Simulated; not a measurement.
# MgVBr2O (model structure): what the settings do to the optical spectrum

Settings are changed, step by step, from a base run on MgVBr2O (model structure). The structure is a model built here, which may or may not match a known phase.

Calculated with an electronic-structure code; DFT, PBE+U, plane-wave PAW, default files, scalar-relativistic, independent-particle optical response without local fields.

### 1. The structure

The cell holds 5 atoms: 2 Br, 1 V, 1 Mg and 1 O. Its edges and angles: a = 4.566 Å, b = 4.149 Å, c = 30.755 Å, α = 90.0°, β = 90.0°, γ = 90.0°. All Cl replaced by Br in a single layer of MgVCl2O. Vacuum lies along c. The height across the vacuum is the one that the program set for its solve, not the one typed.

### 2. Relaxation

Spectra hang on bond lengths, so the cell is first brought to its minimum.

This step: DFT, PBE+U, plane-wave PAW, default files, scalar-relativistic, relaxation.

Contents of input.yaml:

```yaml
crystal:
  lattice:
    - [4.5661768, 0.0, 0.0]
    - [0.0, 4.14852457, 0.0]
    - [0.0, 0.0, 19.28850829]
  atoms:
    - { symbol: Br, position: [0.49498188, 0.5, 0.59014234] }
    - { symbol: Br, position: [0.49992749, 0.5, 0.40985766] }
    - { symbol: V, position: [0.50041859, 0.0, 0.5016682], spin: 2.0 }
    - { symbol: Mg, position: [0.00203253, 0.5, 0.49444965] }
    - { symbol: O, position: [0.0, 0.0, 0.49800552] }
  periodic: [true, true, false]
magnetization:
  spin_polarized: true
kpoints:
  mp_grid: { grid: [6, 7, 1] }
scf:
  occupations: { method: fermi_dirac, width: 0.05 }
hamiltonian:
  xc: pbe
  pseudopotentials: { kind: paw }
  hubbard: [{ species: V, l: d, u_eff: 3.25 }]
output:
  forces: true
  stress: true
relax:
  f_tol: 0.02
  max_steps: 50
  cell: {}
```

Command:

```sh
$ dft run input.yaml --threads 4 --pin off --max-ram 8192MiB --backend cpu --events-out ev --progress --plain --runs-dir out
```

Numbers of over 12 decimals in the logs are rounded to 6 here.

Log:

```text
[...]
cell:  # Å, volume = 530.4762 Å³
    - [4.344134, 0.0, 0]
    - [0.0, 3.970536, 0.0]
    - [0, 0.0, 30.754845]
  atoms:
    - { symbol: Br, position: [0.499467, 0.5, 0.372118] }
    - { symbol: Br, position: [0.499479, 0.5, 0.253582] }
    - { symbol: V, position: [0.499472, 0.0, 0.312853] }
    - { symbol: Mg, position: [-0.000528882, 0.5, 0.312842] }
    - { symbol: O, position: [-0.000527442, 0.0, 0.312844] }
[key lines of the parts left out:]
SCF converged after 8 iterations
Magnetization: 3.0000 μB (23.0000 up, 20.0000 down)
Free energy (F): -10973.286514 eV
Fermi energy:    -3.803578 eV
P = ½ c Tr σ = -0.0012 N/m
```

Wall time 2 min (4 threads of Arm Neoverse V2, shared host); peak memory 1.3 GiB.

With the open boundary the program solves in a cell lengthened to 30.8 Å along the normal; volumes below are of that cell.

Step by step:

```tsv
step	energy less that of the first step (eV)	largest force component (eV/Å)	volume (Å³)
1	0.0000	0.2654	582.59
2	-0.1668	0.3427	552.67
3	-0.2288	0.1121	529.34
4	-0.2312	0.0438	530.63
5	-0.2323	0.0157	530.91
6*	-0.2275	0.0157	530.91
7	-0.2277	0.0003	530.48
8*	-0.2276	0.0003	530.48
8*	-0.2276	0.0003	530.48
```

Relaxation steps marked * repeat the geometry before them on a plane-wave basis chosen anew for their cell, so energy and pressure can jump there.

The run keeps the 2 symmetry operations that it works with, so distortions that break them were not tested.

```tsv
cell as run	before	after	change
a (Å)	4.566	4.344	-4.9 %
b (Å)	4.149	3.971	-4.3 %
```

The atoms that moved most (Å, along periodic axes as changes of fractional coordinates times the final cell, across vacuum about the mean position):

```tsv
atom	dx	dy	dz	length
Br2	-0.002	0.000	-0.107	0.107
Mg4	-0.011	0.000	0.084	0.085
Br1	0.019	0.000	0.061	0.064
V3	-0.004	0.000	-0.055	0.055
O5	-0.002	0.000	0.016	0.016
```

The relaxation ends with a largest force component of 3.1e-4 eV/Å.

### 3. Spectrum

With the density converged, the vertical transitions are summed over the zone.

This step: DFT, PBE+U, plane-wave PAW, default files, scalar-relativistic, independent-particle optical response without local fields.

input.yaml, the sections that differ from step 2:

```yaml
crystal:
  lattice:
    - [4.3441339616, 0.0, 0.0]
    - [0.0, 3.970536091, 0.0]
    - [0.0, 0.0, 30.7548450895]
  atoms:
    - { symbol: Br, position: [0.4994665242, 0.5, 0.3721179732] }
    - { symbol: Br, position: [0.499478603, 0.5, 0.2535816185] }
    - { symbol: V, position: [0.4994716868, 0.0, 0.3128529236], spin: 2.0 }
    - { symbol: Mg, position: [-0.0005288824, 0.5, 0.3128417094] }
    - { symbol: O, position: [-0.0005274416, 0.0, 0.3128444882] }
  periodic: [true, true, false]
scf:
  occupations: { method: gaussian, width: 0.02 }
output:
  optics:
    e_range: [0, 12]
    de: 0.05
    sigma: 0.1
    nscf_kmesh: { grid: [10, 10, 1] }
    bands: { spectra_wanted_up_to: 12 }
# magnetization, kpoints, hamiltonian: as in step 2
# relax: removed
```

Log:

```text
[...]
Crystal: 5 atoms, lattice volume = 530.476 Å³
Basis set: ecut = 420 eV, 10381 PW (Γ)
Bands: 28, of which v1, the nominal top of the filled ones, is band 22 counted from 1 (21 counted from 0)
[...]
k-points: 16 of 42
[...]
SCF 1 converged in 16 iterations: F = -10973.287477 eV  dr2 = 1.76e-12
[...]
SCF converged after 16 iterations
Magnetization: 3.0000 μB (23.0000 up, 20.0000 down)
[...]
Free energy (F): -10973.287477 eV
[...]
Fermi energy:    -3.788990 eV
[...]
(head of the table of spectra)
# eps_inf(xx yy zz) = 1.583673 1.609816 1.577672
# eps_inf_bands = all
# eps_inf_summed_bands(xx yy zz) = 1.563744 1.590711 1.557357
# eps_inf_completed(xx yy zz) = 1.583673 1.609816 1.577672
# k_sum = mesh_cells
# eps2_relative_error = 0.0008
# eps_inf_relative_error = 0.0046
# f_sum_n_eff(xx yy zz) = 23.139171 23.265322 22.665812 of n_electrons = 43.000000
# f_sum_n_eff_momentum_only(xx yy zz) = 20.374532 20.536340 19.914245
# n_bands = 87
# n_bands_set_by = photon_energy
# valid_up_to_ev = 17.702181
# evaluated_top_ev = 94.750000
# all_electron_strengths = true
# band_completion = completed
# lanczos_steps = 8
# wanted_up_to_ev = 12.000000
# change_inside_cells = 0.0003 (estimated)
```

Run time: 3.5 min. Hardware: 4 threads; peak memory 3.4 GiB; 12 min of CPU time.

Read-outs, printed or worked out from the files:

```
magnetization                                         : 3.000 μB
absolute magnetization                                : 3.144 μB
site moments                                          : -0.01011, -0.01011, 2.254, 0.002114, 0.03323 μB
static polarisability along x                         : 1.428 Å
onset (0.5 % absorbance, or the direct gap if higher) : 4.241 eV
strongest absorbance peak                             : 10.33 eV
peak absorbance                                       : 15.26 %
least direct gap on the mesh                          : 2.517 eV
bands summed                                          : 87
spectra valid up to                                   : 17.70 eV
program's estimate of the k-sum error in Im epsilon   : 0.08 %
electrons in the f-sum                                : 23.14
```

The absorbance of the free sheet has structure finer than the step of the table below, so its rows give means over 0.5 eV, whole bins alone (the curve runs from 0 to 12 eV). Peaks (eV: height): E ∥ x 6.20: 11.7, 7.90: 15.0, 9.10: 11.6, 10.35: 15.2; E ∥ y 5.65: 9.87, 6.95: 14.8, 7.95: 14.9, 8.85: 10.6, 9.70: 12.3, 11.05: 12.6.

Table of absorbance of the free sheet by photon energy; means over each step:

```tsv
photon energy (eV)	E ∥ x (%)	E ∥ y (%)
2.0	0	0
2.5	0.0107	0.00915
3.0	0.00585	0.0571
3.5	8.7e-4	0.0893
4.0	0.127	0.379
4.5	0.706	1.69
5.0	2.83	1.81
5.5	4.38	6.13
6.0	8.75	7.33
6.5	8.90	8.25
7.0	6.67	12.5
7.5	8.47	9.86
8.0	12.9	12.6
8.5	11.3	9.47
9.0	9.84	9.73
9.5	10.3	10.8
10.0	11.4	9.92
10.5	14.3	11.2
11.0	10.1	11.8
11.5	9.89	11.3
```

### 4. Coarser mesh, 4×4×1

The spectrum is a sum over the zone, so the mesh is the first thing to converge.

Edit input.yaml of step 3 so:

```diff
@@ -27,3 +27,3 @@
     sigma: 0.1
-    nscf_kmesh: { grid: [10, 10, 1] }
+    nscf_kmesh: { grid: [4, 4, 1] }
     bands: { spectra_wanted_up_to: 12 }
```

Log:

```text
[...]
Crystal: 5 atoms, lattice volume = 530.476 Å³
Basis set: ecut = 420 eV, 10381 PW (Γ)
Bands: 28, of which v1, the nominal top of the filled ones, is band 22 counted from 1 (21 counted from 0)
[...]
k-points: 16 of 42
[...]
SCF 1 converged in 16 iterations: F = -10973.287477 eV  dr2 = 1.76e-12
[...]
SCF converged after 16 iterations
Magnetization: 3.0000 μB (23.0000 up, 20.0000 down)
[...]
Free energy (F): -10973.287477 eV
[...]
Fermi energy:    -3.788990 eV
[...]
(head of the table of spectra)
# eps_inf(xx yy zz) = 1.583758 1.610064 1.577796
# eps_inf_bands = all
# eps_inf_summed_bands(xx yy zz) = 1.563870 1.590859 1.557434
# eps_inf_completed(xx yy zz) = 1.583758 1.610064 1.577796
# k_sum = mesh_cells
# eps2_relative_error = 0.0012
# eps_inf_relative_error = 0.0052
# f_sum_n_eff(xx yy zz) = 23.148186 23.275260 22.673359 of n_electrons = 43.000000
# f_sum_n_eff_momentum_only(xx yy zz) = 20.381687 20.530209 19.922808
# n_bands = 87
# n_bands_set_by = photon_energy
# valid_up_to_ev = 17.691525
# evaluated_top_ev = 94.900000
# all_electron_strengths = true
# band_completion = completed
# lanczos_steps = 8
# wanted_up_to_ev = 12.000000
# change_inside_cells = 0.0012 (estimated)
```

Run time: 68 s. Hardware: 4 threads; peak memory 1.9 GiB; 4.3 min of CPU time.

Numbers from this step:

```
static polarisability along x                       : 1.429 Å
peak absorbance                                     : 15.28 %
least direct gap on the mesh                        : 2.515 eV
spectra valid up to                                 : 17.69 eV
program's estimate of the k-sum error in Im epsilon : 0.12 %
electrons in the f-sum                              : 23.15
```

The absorbance of the free sheet, E ∥ x has structure finer than the step of the table below, so its rows give means over 0.25 eV, whole bins alone (the curve runs from 0 to 12 eV). Peaks (eV: height): base run 6.200: 11.7, 7.900: 15.0, 9.100: 11.6, 10.350: 15.2; coarser mesh, 4×4×1 6.200: 11.7, 7.900: 15.1, 9.100: 11.6, 10.350: 15.2.

The runs together, line E ∥ x. The absorbance of the free sheet, E ∥ x by photon energy; means over each step:

```tsv
photon energy (eV)	base run (%)	coarser mesh, 4×4×1 (%)
2.25	1.3e-4	1.3e-4
2.50	0.0115	0.0116
2.75	0.0152	0.0153
3.00	0.00498	0.00502
3.25	0.00180	0.00182
3.50	6.2e-4	6.3e-4
3.75	0.00149	0.00152
4.00	0.0717	0.0719
4.25	0.529	0.529
4.50	0.745	0.745
4.75	1.21	1.20
5.00	3.05	3.06
5.25	3.68	3.67
5.50	4.31	4.33
5.75	5.87	5.87
6.00	8.52	8.53
6.25	10.7	10.7
6.50	8.90	8.90
6.75	7.29	7.30
7.00	6.57	6.57
7.25	7.12	7.12
7.50	8.20	8.20
7.75	11.6	11.6
8.00	13.5	13.5
8.25	11.2	11.2
8.50	11.9	11.9
8.75	9.51	9.52
9.00	10.2	10.2
9.25	9.43	9.41
9.50	10.5	10.5
9.75	11.6	11.6
10.00	10.7	10.7
10.25	13.8	13.8
10.50	14.2	14.2
10.75	12.6	12.6
11.00	9.76	9.77
11.25	9.68	9.67
11.50	10.1	10.1
11.75	9.68	9.67
```

The static polarisability stays at 1.43 Å, the least direct gap hardly moves (2.517 to 2.515 eV), the onset stays at 4.24 eV and the strongest peak stays at 10.3 eV, in 33 % of the base run's time.

### 5. Line width, 0.03 eV

Only the lines' width or shape changes, not the transitions.

Edit input.yaml of step 4 so:

```diff
@@ -26,4 +26,4 @@
     de: 0.05
-    sigma: 0.1
-    nscf_kmesh: { grid: [4, 4, 1] }
+    sigma: 0.03
+    nscf_kmesh: { grid: [10, 10, 1] }
     bands: { spectra_wanted_up_to: 12 }
```

Log:

```text
[...]
Crystal: 5 atoms, lattice volume = 530.476 Å³
Basis set: ecut = 420 eV, 10381 PW (Γ)
Bands: 28, of which v1, the nominal top of the filled ones, is band 22 counted from 1 (21 counted from 0)
[...]
k-points: 16 of 42
[...]
SCF 1 converged in 16 iterations: F = -10973.287477 eV  dr2 = 1.76e-12
[...]
SCF converged after 16 iterations
Magnetization: 3.0000 μB (23.0000 up, 20.0000 down)
[...]
Free energy (F): -10973.287477 eV
[...]
Fermi energy:    -3.788990 eV
[...]
(head of the table of spectra)
# eps_inf(xx yy zz) = 1.583683 1.609763 1.577676
# eps_inf_bands = all
# eps_inf_summed_bands(xx yy zz) = 1.563052 1.589914 1.556587
# eps_inf_completed(xx yy zz) = 1.583683 1.609763 1.577676
# k_sum = mesh_cells
# eps2_relative_error = 0.0023
# eps_inf_relative_error = 0.0043
# f_sum_n_eff(xx yy zz) = 23.010312 23.110827 22.523055 of n_electrons = 43.000000
# f_sum_n_eff_momentum_only(xx yy zz) = 20.252684 20.410172 19.791912
# n_bands = 85
# n_bands_set_by = photon_energy
# valid_up_to_ev = 17.483429
# evaluated_top_ev = 94.150000
# all_electron_strengths = true
# band_completion = completed
# lanczos_steps = 9
# wanted_up_to_ev = 12.000000
# change_inside_cells = 0.0004 (estimated)
```

Wall time 3.4 min (4 threads); peak memory 3.4 GiB; 12 min of CPU time.

This step gave:

| Property | Result |
| --- | --- |
| onset (0.5 % absorbance, or the direct gap if higher) | 4.242 eV |
| strongest absorbance peak | 10.31 eV |
| peak absorbance | 16.89 % |
| least direct gap on the mesh | 2.517 eV |
| bands summed | 85 |
| spectra valid up to | 17.48 eV |
| program's estimate of the k-sum error in Im epsilon | 0.23 % |
| electrons in the f-sum | 23.01 |

The absorbance of the free sheet, E ∥ x has structure finer than the step of the table below, so its rows give means over 0.5 eV, whole bins alone (the curve runs from 0 to 12 eV). Peaks (eV: height): base run 6.20: 11.7, 7.90: 15.0, 9.10: 11.6, 10.35: 15.2; line width, 0.03 eV 6.20: 14.0, 6.55: 11.2, 7.90: 16.1, 8.50: 13.6, 9.10: 13.1, 9.75: 12.9, 10.30: 16.8.

The runs together, line E ∥ x. The absorbance of the free sheet, E ∥ x by photon energy; means over each step:

```tsv
photon energy (eV)	base run (%)	line width, 0.03 eV (%)
2.0	0	0
2.5	0.0107	0.0111
3.0	0.00585	0.00546
3.5	8.7e-4	8.2e-4
4.0	0.127	0.117
4.5	0.706	0.670
5.0	2.83	2.86
5.5	4.38	4.32
6.0	8.75	8.93
6.5	8.90	8.77
7.0	6.67	6.61
7.5	8.47	8.36
8.0	12.9	13.0
8.5	11.3	11.3
9.0	9.84	9.87
9.5	10.3	10.3
10.0	11.4	11.2
10.5	14.3	14.5
11.0	10.1	9.94
11.5	9.89	9.88
```

The static polarisability stays at 1.43 Å, the least direct gap stays at 2.52 eV, the onset stays at 4.24 eV and the strongest peak stays at 10.3 eV, at about the same cost.

### 6. A changed input

In this try the input is made faulty on purpose, to show what that does.

input.yaml, the sections that differ from step 5:

```yaml
crystal:
  lattice:
    - [4.3441339616, 0.0, 0.0]
    - [0.0, 3.970536091, 0.0]
    - [0.0, 0.0, 30.7548450895]
  atoms:
    - { symbol: Br, position: [0.4994665242, 0.5, 0.3721179732] }
    - { symbol: Br, position: [0.499478603, 0.5, 0.2535816185] }
    - { symbol: V, position: [0.4994716868, 0.0, 0.3128529236], spin: 2.0 }
    - { symbol: Mg, position: [-0.0005288824, 0.5, 0.3128417094] }
    - { symbol: O, position: [0.52248607, 0.5, 0.37211797] }
  periodic: [true, true, false]
scf:
  occupations: { method: gaussian, width: 0.02 }
  max_iter: 60
output:
  optics:
    e_range: [0, 12]
    de: 0.05
    sigma: 0.1
    nscf_kmesh: { grid: [10, 10, 1] }
    bands: { spectra_wanted_up_to: 12 }
# magnetization, kpoints, hamiltonian: as in step 5
```

Log:

```text
Br: projections on atomic orbitals take those of the free atom [Ar 3d10] 4s2 4p5, of charge +0.00 (hamiltonian.pseudopotentials.projection_atoms); the dataset's partial waves leave at most 2.8e-6 of an orbital's norm unspanned inside its sphere
V: projections on atomic orbitals take those of the free atom [Ne] 3s2 3p6 3d3 4s2, of charge +0.00 (hamiltonian.pseudopotentials.projection_atoms); the dataset's partial waves leave at most 5.8e-7 of an orbital's norm unspanned inside its sphere
Mg: projections on atomic orbitals take those of the free atom [He] 2s2 2p6 3s2, of charge +0.00 (hamiltonian.pseudopotentials.projection_atoms); the dataset's partial waves leave at most 2.0e-8 of an orbital's norm unspanned inside its sphere
O: projections on atomic orbitals take those of the free atom [He] 2s2 2p4, of charge +0.00 (hamiltonian.pseudopotentials.projection_atoms); the dataset's partial waves leave at most 1.9e-8 of an orbital's norm unspanned inside its sphere
Engine: dft, aarch64-unknown-linux-gnu
Pseudopotentials: kind: paw
Pseudopotential: Br, paw, valence charge 7, recommended cutoff 420 eV (normal), Br.paw
Pseudopotential: V, paw, valence charge 13, recommended cutoff 420 eV (normal), V.paw
Pseudopotential: Mg, paw, valence charge 10, recommended cutoff 420 eV (normal), Mg.paw
Pseudopotential: O, paw, valence charge 6, recommended cutoff 420 eV (normal), O.paw
Functional definition: PBE
  parameter kappa = 0.804
  parameter beta = 0.066725
  exchange = pbe_x(kappa = kappa, mu = beta*pi^2/3)
  correlation = pbe_c(beta = beta)
Crystal: 5 atoms, lattice volume = 530.476 Å³
Basis set: ecut = 420 eV, 10381 PW (Γ)
Bands: 28, of which v1, the nominal top of the filled ones, is band 22 counted from 1 (21 counted from 0)
Symmetry: 2 space group operations
Space group: Pm (ITA 6), of the structure as read, at distance tolerance 8.1e-5 Å
Magnetic group: BNS 6.18 (UNI 25), of the structure as read, at distance tolerance 8.1e-5 Å
k-points: 16 of 42 (time reversal used)
Non-local potential: Br, projectors of the file, l = 0: 2, l = 1: 2, l = 2: 2
Non-local potential: V, projectors of the file, l = 0: 3, l = 1: 2, l = 2: 3, l = 3: 1
Non-local potential: Mg, projectors of the file, l = 0: 3, l = 1: 2, l = 2: 1
Non-local potential: O, projectors of the file, l = 0: 2, l = 1: 2, l = 2: 1
PAW form: soft (Blöchl's): semilocal exchange-correlation on the pseudo side does not see the compensation charge
PAW one-centre angular grid: Br, 110 points (default); XC on 64 Gauss nodes
PAW one-centre angular grid: V, 590 points (default); XC on 64 Gauss nodes
PAW one-centre angular grid: Mg, 110 points (default); XC on 64 Gauss nodes
PAW one-centre angular grid: O, 110 points (default); XC on 64 Gauss nodes
[...]
SCF iter  26: F=-5837.249141 eV  HF=-5837.249141 eV  |F-HF|=5.73e-11  |Δ(HF+E_count)|=  3.09e-11  Δρ=3.20e-8 (↑3.20e-8 ↓1.83e-8)  dr2=9.41e-12  dr2_m=2.00e-12  M=3.667 μB ∫|m|=4.087 μB  ethr=1.00e-12  ⟨swp⟩=19.9  Hψ=5630  notcnv=0
SCF 1 converged in 26 iterations: F = -5837.249141 eV  dr2 = 9.41e-12
[...]
NSCF: frozen V_eff on 36 k-points
WARN: the run was ended behind the SCF: a stop after 17 completed k-points of the optical sum inside the mesh's cells. The result of record stands; what else was asked for is given out only as far as it was finished by then, or is formed of that. The run will not end as completed
SCF converged after 26 iterations
Magnetization: 3.6667 μB (23.3333 up, 19.6667 down)
Absolute magnetization: 4.0881 μB (∫|ρ↑−ρ↓|, with the PAW one-centre terms)
Spin contamination: 0.2409 ħ² per cell (⟨S²⟩ above its minimum at these occupations)
Per-site moments (μB) at R_I (Å): [(-1.0139557153501675e-5, 0.041250), (0.0029798, 1.111776), (2.833077, 1.111722), (0.037644, 1.138454), (-1.5697595780214072e-5, 0.041250)]
Free energy (F): -5837.249141 eV
Harris-Foulkes:  -5837.249141 eV  (|F-HF|=5.73e-11)
Internal energy: -5837.248633 eV  (E = F + TS)
E sigma→0 (E₀):  -5837.248887 eV
Entropy (-TS):   -0.000508 eV (-0.102 meV/atom)
Fermi energy:    -3.926048 eV
--- Per-component energies (eV) ---
  E_band       = -1361.251367
  E_kinetic    = 936.373692
  E_local      = -64955.705086  (includes V_loc(G=0)·N_el)
  E_nonlocal   = 389.879529
  E_hartree    = 31546.738856
  E_xc         = -768.283490
  E_vxc        = -494.365469  (∫ρ·V_xc dr)
  E_hubbard    = 1.479123  (on-site DFT+U / exact-exchange correction)
  E_vhub       = -3.709635  (the Hubbard potential's part of the band-sum identity)
  E_paw        = -6100.686016  (= ΣΔE_a)
  E_vpaw       = -327.210704  (= ΣTr[D̂ρ^β])
  E_aug_tail   = 0.008719  (compensation charges beyond the density's cutoff)
  E_ewald      = 33112.946040
  E_smearing   = -0.000508  (= −TS)
  E_closure    = -0.000000  (closes the sum)
  Σ components = -5837.249141   (vs F -5837.249141, Δ=0.00e0)
--- Band table (eV; the first three rows and the last of 32) ---
  k-point 0 ↑: bands = [... 18 lower, -6.5332, -5.8893, -5.7867, -5.6525, -4.6559, -4.4626, -3.2698, -2.5357, ... 2 higher]
  k-point 1 ↑: bands = [... 18 lower, -6.6234, -6.2139, -5.6483, -5.4870, -4.4593, -4.3734, -3.2170, -2.7569, ... 2 higher]
  k-point 2 ↑: bands = [... 18 lower, -6.6511, -6.2465, -5.6213, -5.4979, -4.3583, -4.1142, -3.3581, -2.3683, ... 2 higher]
  k-point 15 ↓: bands = [... 18 lower, -6.1374, -4.6302, -3.3730, -2.8203, -2.4354, -1.8679, -0.6870, -0.1506, ... 2 higher]
  the weakly bound empty levels are not read free of the cell's end (hubbard_term)
Occupation matrices written to <dir>
Error: SIGTERM received: cancelled by the caller after 17 completed k-points of the optical sum inside the mesh's cells, in an analysis behind the self-consistent cycle: that cycle's result was reported, and what else the deck asks for behind it is given out only as far as it was finished by then, or is formed of that: a new run makes the rest, from the state that this one saved, where it saved one
```

Run time: 5.1 min. Hardware: 4 threads; peak memory 3.1 GiB.

The run was cut off at the time limit after its SCF cycle had converged; no result of it is taken.

The program's message: “Error: SIGTERM received: cancelled by the caller after 17 completed k-points of the optical sum inside the mesh's cells, in an analysis behind the self-consistent cycle: that cycle's result was report …”

The fault put into the input: atoms that overlap (crystal.atoms[4].position = [0.52248607, 0.5, 0.37211797]).

The base run's input doesn't have this fault.

(Part 1 of 2 ends here.)

[Logs are printed without paths, hosts, clocks, repeated set-up lines and the standing remarks that a program may print on its own settings, such as how far it seeks lower states.]

[Hosts, paths, dates, database ids (printed as entryN), source tags and the programs' standing remarks are cut or masked in the printed files.]
